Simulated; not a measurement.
## SiC (F-43m): Se_C, q = +2

Wanted: the geometry of Se_C at charge +2 in SiC (F-43m), and the states that it brings. We take a cell of 54 host atoms with 1 C taken out and 1 Se put in.

Method: plane-wave PAW DFT, r2SCAN; relaxation and single points of a defect supercell at fixed charge in a uniform background.

### 1. Starting point

The cell holds 54 atoms: 27 Si, 26 C and 1 Se. Its edges and angles: a = 9.242 Å, b = 9.242 Å, c = 9.242 Å, α = 60.0°, β = 60.0°, γ = 60.0°. It derives from SiC (space group F-43m). Nearest the centre at fractional (0.417, 0.417, 0.417): Se28 at 0.00 Å, Si29 at 1.89 Å, Si33 at 1.89 Å, Si45 at 1.89 Å, Si27 at 1.89 Å, C46 at 3.08 Å, C34 at 3.08 Å, C16 at 3.08 Å. The cell carries charge +2.

As a file:

```xyz
54
Lattice="0.0000 6.5349 6.5349 6.5349 0.0000 6.5349 6.5349 6.5349 0.0000" Properties=species:S:1:pos:R:3 pbc="T T T"
Si    0.0000    0.0000    0.0000
C     1.0891    1.0891    1.0891
Si    2.1783    2.1783    0.0000
C     3.2674    3.2674    1.0891
Si    4.3566    4.3566    0.0000
C     5.4457    5.4457    1.0891
Si    2.1783    0.0000    2.1783
C     3.2674    1.0891    3.2674
Si    4.3566    2.1783    2.1783
C     5.4457    3.2674    3.2674
Si    6.5349    4.3566    2.1783
C     7.6240    5.4457    3.2674
Si    4.3566    0.0000    4.3566
C     5.4457    1.0891    5.4457
Si    6.5349    2.1783    4.3566
C     7.6240    3.2674    5.4457
Si    8.7132    4.3566    4.3566
C     9.8023    5.4457    5.4457
Si    0.0000    2.1783    2.1783
C     1.0891    3.2674    3.2674
Si    2.1783    4.3566    2.1783
C     3.2674    5.4457    3.2674
Si    4.3566    6.5349    2.1783
C     5.4457    7.6240    3.2674
Si    2.1783    2.1783    4.3566
C     3.2674    3.2674    5.4457
Si    4.3566    4.3566    4.3566
Se    5.4457    5.4457    5.4457
Si    6.5349    6.5349    4.3566
C     7.6240    7.6240    5.4457
Si    4.3566    2.1783    6.5349
C     5.4457    3.2674    7.6240
Si    6.5349    4.3566    6.5349
C     7.6240    5.4457    7.6240
Si    8.7132    6.5349    6.5349
C     9.8023    7.6240    7.6240
Si    0.0000    4.3566    4.3566
C     1.0891    5.4457    5.4457
Si    2.1783    6.5349    4.3566
C     3.2674    7.6240    5.4457
Si    4.3566    8.7132    4.3566
C     5.4457    9.8023    5.4457
Si    2.1783    4.3566    6.5349
C     3.2674    5.4457    7.6240
Si    4.3566    6.5349    6.5349
C     5.4457    7.6240    7.6240
Si    6.5349    8.7132    6.5349
C     7.6240    9.8023    7.6240
Si    4.3566    4.3566    8.7132
C     5.4457    5.4457    9.8023
Si    6.5349    6.5349    8.7132
C     7.6240    7.6240    9.8023
Si    8.7132    8.7132    8.7132
C     9.8023    9.8023    9.8023
```

The host's dielectric constants go in as inputs: 7.06 for the electrons alone, 10.43 with the ions, computed on the host (DFPT, PBEsol, on the r2SCAN cell), and a cell off the functional's own equilibrium shifts the ionic part.

The cell's shortest repeat is 9.2 Å.

### 2. Geometry, r2SCAN

Each atom starts 0.05 Å or so off its site in a random direction: a symmetric start keeps its symmetry, and would miss off-centre moves and Jahn–Teller distortions. Forces are taken on a 2×2×2 shifted mesh. The cell holds 2 electrons fewer than the neutral one, with a uniform background that keeps it neutral on the whole.

qp2.relax/input.yaml reads:

```yaml
crystal:
  lattice:
    - [0.0, 2.17829624, 2.17829624]
    - [2.17829624, 0.0, 2.17829624]
    - [2.17829624, 2.17829624, 0.0]
  atoms:
    - { symbol: Si, position: [0.0, 0.0, 0.0] }
    - { symbol: C, position: [0.25, 0.25, 0.25] }
  supercell: [3, 3, 3]
  defects: [{ substitution: { at: 27, symbol: Se } }]
total_charge: 2
basis:
  ecutwfc: 500
  xc_grid: 2
hamiltonian:
  xc: r2scan
  pseudopotentials: { kind: paw, paw: { folder: soft_1 } }
kpoints:
  mp_grid: { grid: [2, 2, 2], shift: [0.5, 0.5, 0.5] }
scf:
  occupations: { method: fixed }
  max_iter: 60
output:
  forces: true
  charged_corrections: { epsilon: 7.06, static_epsilon: 10.43 }
relax:
  f_tol: 0.02
  max_steps: 80
  random_displacement: { amplitude: 0.05, seed: 1526 }
checkpoint:
  write: "../qp2.relax.run"
  compress: false
  write_wavefunctions: true
  write_every: 100000
```

Run with:

```bash
dft run input.yaml --threads 4 --pin off --max-ram 7536MiB --backend cpu --events-out ev --progress --plain --runs-dir out
```

Numbers of over 12 decimals in the logs are rounded to 6 here.

Log:

```text
[... repeated set-up lines and file paths are left out, and long positions are rounded to six places ...]
Engine: dft, aarch64-unknown-linux-gnu
Pseudopotentials: kind: paw
Pseudopotential: Si, paw, valence charge 4, recommended cutoff 500 eV (meta_gga), soft_1/Si.paw
Pseudopotential: C, paw, valence charge 4, recommended cutoff 500 eV (meta_gga), soft_1/C.paw
Pseudopotential: Se, paw, valence charge 16, recommended cutoff 500 eV (meta_gga), soft_1/Se.paw
Functional definition: r2SCAN
  parameter k0 = 0.174
  parameter k1 = 0.065
  parameter a1 = 4.9479
  exchange = r2scan_x(k0 = k0, k1 = k1, a1 = a1)
  correlation = r2scan_c
Crystal: 54 atoms, lattice volume = 558.142 Å³
Basis set: ecut = 500 eV, 14163 PW (Γ), exchange–correlation on 144×144×144 points (8 copies of the dense FFT grid, shifted against one another)
Bands: 167, of which v1, the nominal top of the filled ones, is band 113 counted from 1 (112 counted from 0)
Symmetry: 1 space group operations
k-points: 4 of 8 (time reversal used)
Non-local potential: Si, projectors of the file, l = 0: 2, l = 1: 2, l = 2: 1
Non-local potential: C, projectors of the file, l = 0: 2, l = 1: 2, l = 2: 1
Non-local potential: Se, projectors of the file, l = 0: 2, l = 1: 2, l = 2: 3, l = 3: 1
PAW form: soft (Blöchl's): semilocal exchange-correlation on the pseudo side does not see the compensation charge
PAW frozen core: Si, regenerated for the run's functional (the file was generated under x = pbe(κ = 0.804, μ = 0.219515), c = pbe(β = 0.066725))
PAW frozen core: C, regenerated for the run's functional (the file was generated under x = pbe(κ = 0.804, μ = 0.219515), c = pbe(β = 0.066725))
PAW frozen core: Se, regenerated for the run's functional (the file was generated under x = pbe(κ = 0.804, μ = 0.219515), c = pbe(β = 0.066725))
PAW one-centre angular grid: Si, 302 points (default); XC on 160 Gauss nodes
PAW one-centre angular grid: C, 302 points (default); XC on 219 of its mesh's 2255 points in the sphere
PAW one-centre angular grid: Se, 590 points (default); XC on 160 Gauss nodes
Initial density: superposition of atomic densities (chi_scale 0.1, normalization cell, long waves kept (reshape's long-wave potential 0.08 eV rms))
Initial wavefunctions: pseudopotential atomic-orbital guess
Functional: x = r2scan, c = r2scan; τ floored in thin density (d = 2e-4 eV/Å³)
SCF iter   1: F=—  HF=-29335.499256 eV  |F-HF|=—  |Δ(HF+E_count)|=         —  Δρ=1.38e-1  dr2=1.38e2  dr2_τ=1.41e1  ethr=3.10e-3  ⟨swp⟩=5.0  Hψ=2319  notcnv=0  defer=198
preconditioner: auto → Resta (q_TF=auto, 2.347 Å⁻¹)  ε∞=3.9  [insulator: Δε(μ)=3.527 eV  Ē_g=13.655 eV  n_scr=112 (ndim 8)  ℏωp=23.1 eV  f_vac=0.000  ε∞_Penn≈3.9]
SCF iter   2: F=—  HF=-29300.480386 eV  |F-HF|=—  |Δ(HF+E_count)|=    3.50e1  Δρ=5.06e-2  dr2=1.41e1  dr2_τ=1.59e0  ethr=3.10e-3  ⟨swp⟩=4.0  Hψ=1426  notcnv=0  defer=207
SCF iter   3: F=—  HF=-29301.025649 eV  |F-HF|=—  |Δ(HF+E_count)|=   5.45e-1  Δρ=1.93e-2  dr2=1.39e0  dr2_τ=4.62e-2  ethr=3.10e-3  ⟨swp⟩=3.0  Hψ=1069  notcnv=0  defer=208
SCF iter   4: F=—  HF=-29301.291976 eV  |F-HF|=—  |Δ(HF+E_count)|=   2.66e-1  Δρ=1.84e-3  dr2=1.52e-2  dr2_τ=1.77e-3  ethr=6.16e-4  ⟨swp⟩=3.0  Hψ=920  notcnv=0  defer=208
SCF iter   5: F=—  HF=-29301.294211 eV  |F-HF|=—  |Δ(HF+E_count)|=   2.24e-3  Δρ=4.84e-4  dr2=1.07e-3  dr2_τ=8.74e-5  ethr=6.72e-6  ⟨swp⟩=3.0  Hψ=947  notcnv=0  defer=208
SCF iter   6: F=—  HF=-29301.294323 eV  |F-HF|=—  |Δ(HF+E_count)|=   1.12e-4  Δρ=1.30e-4  dr2=1.02e-4  dr2_τ=8.13e-6  ethr=4.72e-7  ⟨swp⟩=2.0  Hψ=1128  notcnv=0  defer=208
SCF iter   7: F=-29301.294291 eV  HF=-29301.294290 eV  |F-HF|=1.62e-6  |Δ(HF+E_count)|=   3.30e-5  Δρ=4.95e-5  dr2=9.88e-6  dr2_τ=4.18e-7  ethr=4.42e-9  ⟨swp⟩=4.0  Hψ=2551  notcnv=0
SCF 1 converged in 7 iterations: F = -29301.294291 eV  dr2 = 9.88e-6
  greatest PAW one-centre occupation: 1.000 electrons in one spin orbital (limit 2), on the Se atom at site 27 (counted from 0), in its partial waves of l = 2
relax step   1: F+E_penalty+E_count = -29301.29429140 eV  Δ(F+E_penalty+E_count) = +0.000e0 eV  max|allowed force component| = 9.503e0 eV/Å  Δτ_max = 0.0000 Å  (7 SCF iters, dr2 threshold 1.00e-5 eV, accepted)
[... the SCF cycles and remarks between the steps are left out from here to the last step ...]
relax step   2: F+E_penalty+E_count = -29309.13003840 eV  Δ(F+E_penalty+E_count) = -7.836e0 eV  max|allowed force component| = 3.491e0 eV/Å  Δτ_max = 0.1949 Å  (5 SCF iters, dr2 threshold 1.00e-4 eV, accepted)
relax step   3: F+E_penalty+E_count = -29311.16925286 eV  Δ(F+E_penalty+E_count) = -2.039e0 eV  max|allowed force component| = 3.082e-1 eV/Å  Δτ_max = 0.1688 Å  (6 SCF iters, dr2 threshold 1.00e-4 eV, accepted)
relax step   4: F+E_penalty+E_count = -29311.19447230 eV  Δ(F+E_penalty+E_count) = -2.522e-2 eV  max|allowed force component| = 5.179e-2 eV/Å  Δτ_max = 0.0148 Å  (5 SCF iters, dr2 threshold 5.94e-6 eV, accepted)
SCF iter   1: F=—  HF=-29311.195914 eV  |F-HF|=—  |Δ(HF+E_count)|=         —  Δρ=3.07e-4  dr2=1.15e-3  dr2_τ=5.82e-4  ethr=2.26e-6  ⟨swp⟩=5.0  Hψ=1232  notcnv=0  defer=207
SCF iter   2: F=—  HF=-29311.195724 eV  |F-HF|=—  |Δ(HF+E_count)|=   1.90e-4  Δρ=1.41e-4  dr2=1.70e-4  dr2_τ=8.74e-7  ethr=5.08e-7  ⟨swp⟩=2.2  Hψ=1025  notcnv=0  defer=207
SCF iter   3: F=—  HF=-29311.195668 eV  |F-HF|=—  |Δ(HF+E_count)|=   5.54e-5  Δρ=1.72e-5  dr2=1.69e-6  dr2_τ=1.15e-7  ethr=7.54e-8  ⟨swp⟩=2.0  Hψ=806  notcnv=0  defer=189
SCF iter   4: F=—  HF=-29311.195453 eV  |F-HF|=—  |Δ(HF+E_count)|=   2.15e-4  Δρ=6.40e-6  dr2=2.20e-7  dr2_τ=1.39e-8  ethr=4.42e-11  ⟨swp⟩=6.0  Hψ=2450  notcnv=0
SCF iter   5: F=-29311.195453 eV  HF=-29311.195453 eV  |F-HF|=5.81e-9  |Δ(HF+E_count)|=   6.67e-9  Δρ=1.66e-6  dr2=1.42e-8  dr2_τ=5.28e-10  ethr=4.42e-11  ⟨swp⟩=4.0  Hψ=1993  notcnv=0
SCF 5 converged in 5 iterations: F = -29311.195453 eV  dr2 = 1.42e-8
relax step   5: F+E_penalty+E_count = -29311.19545329 eV  Δ(F+E_penalty+E_count) = -9.810e-4 eV  max|allowed force component| = 6.036e-3 eV/Å  Δτ_max = 0.0025 Å  (5 SCF iters, accepted)
NSCF: frozen V_eff on 4 k-points
the band table was solved once a step of the walk had ended and its energy, with any forces and stress, was formed, with the checks that follow a solve (3886 applications of the Hamiltonian). They found nothing against the state; [...]
iter 1 solved again at ethr=6.30e-12 eV; its pass at ethr=3.10e-3 eV (dr2=1.42e-8 eV) is discarded
SCF iter   1: F=—  HF=-29311.195453 eV  |F-HF|=—  |Δ(HF+E_count)|=         —  Δρ=1.66e-6  dr2=1.42e-8  dr2_τ=5.27e-10  ethr=6.30e-12  ⟨swp⟩=1.0  Hψ=1868  notcnv=0
SCF iter   2: F=-29311.195453 eV  HF=-29311.195453 eV  |F-HF|=1.20e-9  |Δ(HF+E_count)|=   1.63e-9  Δρ=9.69e-7  dr2=4.49e-9  dr2_τ=8.73e-11  ethr=6.28e-12  ⟨swp⟩=3.0  Hψ=1588  notcnv=0
SCF 6 converged in 2 iterations: F = -29311.195453 eV  dr2 = 4.49e-9
NSCF: frozen V_eff on 4 k-points
the band table was solved once a step of the walk had ended and its energy, with any forces and stress, was formed, with the checks that follow a solve (2474 applications of the Hamiltonian). They found nothing against the state; [...]
SCF converged after 2 iterations
Free energy (F): -29311.195453 eV
Harris-Foulkes:  -29311.195453 eV  (|F-HF|=1.20e-9)
Internal energy: -29311.195453 eV  (E = F + TS)
E sigma→0 (E₀):  -29311.195453 eV
Fermi energy:    9.596169 eV
--- Per-component energies (eV) ---
  E_band       = 348.410351
  E_kinetic    = 3629.370522
  E_local      = -5584.797684  (includes V_loc(G=0)·N_el)
  E_nonlocal   = 807.287841
  E_hartree    = 2494.813513
  E_xc         = -2762.313146
  E_vxc        = -3198.545573  (∫ρ·V_xc dr)
  E_paw        = -18776.745376  (= ΣΔE_a)
  E_vpaw       = -442.822449  (= ΣTr[D̂ρ^β])
  E_aug_tail   = 0.000416  (compensation charges beyond the density's cutoff)
  E_vtau       = 148.289975  (kinetic-family band-sum trace: ∫τ·v_τ [+ j·A + Jᵃ·Aᵃ] dr)
  E_ewald      = -9114.338965
  E_core_change = -4.472575  (= ΣΔE_core)
  E_smearing   = -0.000000  (= −TS)
  E_closure    = -0.000000  (closes the sum)
  E_deformation_potential = 36.871678  (in the stress; not in F)
  Σ components = -29311.195453   (vs F -29311.195453, Δ=0.00e0)
--- Forces (eV/Å), atoms counted from 1 ---
  atom   1  Si     0.00051079     0.00121900     0.00176811
  atom   2  C     -0.00021585     0.00046308     0.00058242
  [... 9 atoms left out ...]
  atom  12  C      0.00246181     0.00160512    -0.00169905
  [... 3 atoms left out ...]
  atom  16  C      0.00436717    -0.00096759     0.00089192
  [... 10 atoms left out ...]
  atom  27  Si    -0.00164550    -0.00027048     0.00164343
  atom  28  Se    -0.00007213     0.00268097     0.00320065
  atom  29  Si     0.00024578    -0.00118578    -0.00062362
  atom  30  C      0.00128514     0.00009268     0.00046445
  [... 2 atoms left out ...]
  atom  33  Si    -0.00372653     0.00027295    -0.00027875
  atom  34  C      0.00118024     0.00238199     0.00243115
  [... 10 atoms left out ...]
  atom  45  Si     0.00171927    -0.00231327    -0.00511814
  atom  46  C      0.00130984     0.00388362     0.00068212
  [... 8 atoms left out ...]
  max |Σ_I F_I| component: 5.41e-3 eV/Å
--- Charged-cell corrections in eV (Makov–Payne, q = +2.000 e, ε = 10.430) ---
  F (periodic)     = -29311.195453  (uncorrected; the corrections below are reported, never added to it)
  E_corr1          = +0.968625  (monopole, q²α_M/2εL)
  F Makov-Payne    = -29310.226829  (F + E_corr1; no measured alignment; for a localised charge, not one spread in a band: unchecked)
  no potential alignment in this run, which stands beside a crystal: run the host's input off dft write-host-input, and read the two finished runs by dft place-levels (neither reads a slab, a wire or a sheet, whose cell leaves a vacuum)
--- Band table (eV) ---
  k-point 0: bands = ["-39.3098", "-39.3081", "-39.3081", "-39.2935", [... 159 left out ...] "18.1815", "18.1815", "18.5678", "18.6881"]
  k-point 1: bands = ["-39.3098", "-39.3081", "-39.3081", "-39.2935", [... 159 left out ...] "18.3046", "18.3890", "18.3920", "18.4587"]
  [... further k-points left out ...]
--- Relaxed structure (5 steps of the walk, 5 accepted, 0 SCFs on fresh bases) ---
  F+E_penalty+E_count = -29311.19545329 eV   max|allowed force component| = 6.036e-3 eV/Å
  atoms:
    - { symbol: Si, position: [0.000978, -0.000835, 0.000370] }
    - { symbol: C, position: [0.084524, 0.082697, 0.083909] }
    [... 9 atoms left out ...]
    - { symbol: C, position: [0.080665, 0.416621, 0.753330] }
    [... 3 atoms left out ...]
    - { symbol: C, position: [0.080647, 0.752124, 0.417832] }
    [... 10 atoms left out ...]
    - { symbol: Si, position: [0.319909, 0.318114, 0.319327] }
    - { symbol: Se, position: [0.417793, 0.415969, 0.417181] }
    - { symbol: Si, position: [0.320055, 0.318206, 0.710790] }
    - { symbol: C, position: [0.418504, 0.416677, 0.753293] }
    [... 2 atoms left out ...]
    - { symbol: Si, position: [0.320018, 0.709587, 0.319438] }
    - { symbol: C, position: [0.418484, 0.752092, 0.417879] }
    [... 10 atoms left out ...]
    - { symbol: Si, position: [0.711433, 0.318226, 0.319396] }
    - { symbol: C, position: [0.753906, 0.416688, 0.417864] }
    [... 8 atoms left out ...]
```

Run time: 2.2 min. Hardware: 4 threads of Arm Neoverse V1, shared host; peak memory 2.8 GiB.

The steps of the relaxation:

| step | energy less that of the first step (eV) | largest force component (eV/Å) |
| --- | --- | --- |
| 1 | 0.0000 | 9.5029 |
| 2 | -7.8357 | 3.4908 |
| 3 | -9.8750 | 0.3082 |
| 4 | -9.9002 | 0.0518 |
| 5 | -9.9012 | 0.0060 |

The atoms that moved most (Å, from the sites as typed, ahead of the random displacement, the mean shift of all atoms taken out):

| atom | dx | dy | dz | length |
| --- | --- | --- | --- | --- |
| Si27 | -0.191 | -0.191 | -0.191 | 0.331 |
| Si45 | -0.190 | 0.190 | 0.190 | 0.329 |
| Si29 | 0.190 | 0.190 | -0.189 | 0.329 |
| Si33 | 0.190 | -0.189 | 0.190 | 0.329 |
| C30 | 0.022 | 0.022 | 0.008 | 0.032 |
| C46 | 0.008 | 0.022 | 0.022 | 0.032 |
| C34 | 0.022 | 0.008 | 0.022 | 0.032 |
| C10 | 0.008 | -0.022 | -0.022 | 0.032 |

The largest force component ends at 0.0060 eV/Å, within the tolerance of 0.02 eV/Å. The energy fell by 9.90 eV, counted from the randomly displaced start.

Neighbours of Se28 at the end:

| atom | distance (Å) |
| --- | --- |
| Si27 | 2.215 |
| Si29 | 2.216 |
| Si33 | 2.216 |
| Si45 | 2.216 |
| C26 | 3.110 |
| C22 | 3.110 |
| C10 | 3.110 |
| C32 | 3.111 |
| C12 | 3.111 |
| C40 | 3.111 |
| C16 | 3.111 |
| C24 | 3.111 |
| C44 | 3.111 |
| C46 | 3.113 |
| C34 | 3.113 |
| C30 | 3.113 |

(Part 1 of 2 ends here.)

[Logs are printed without paths, hosts, clocks, repeated set-up lines and the standing remarks that a program may print on its own settings, such as how far it seeks lower states.]

[Hosts, paths, dates, database ids (printed as entryN), source tags and the programs' standing remarks are cut or masked in the printed files.]

[A defect's name tells the site on which it was built; relaxed atoms can leave that site.]

[For some hosts the program warned that the k-mesh of the response run may be too coarse for force constants and the static dielectric constant; such warnings are not shown here.]
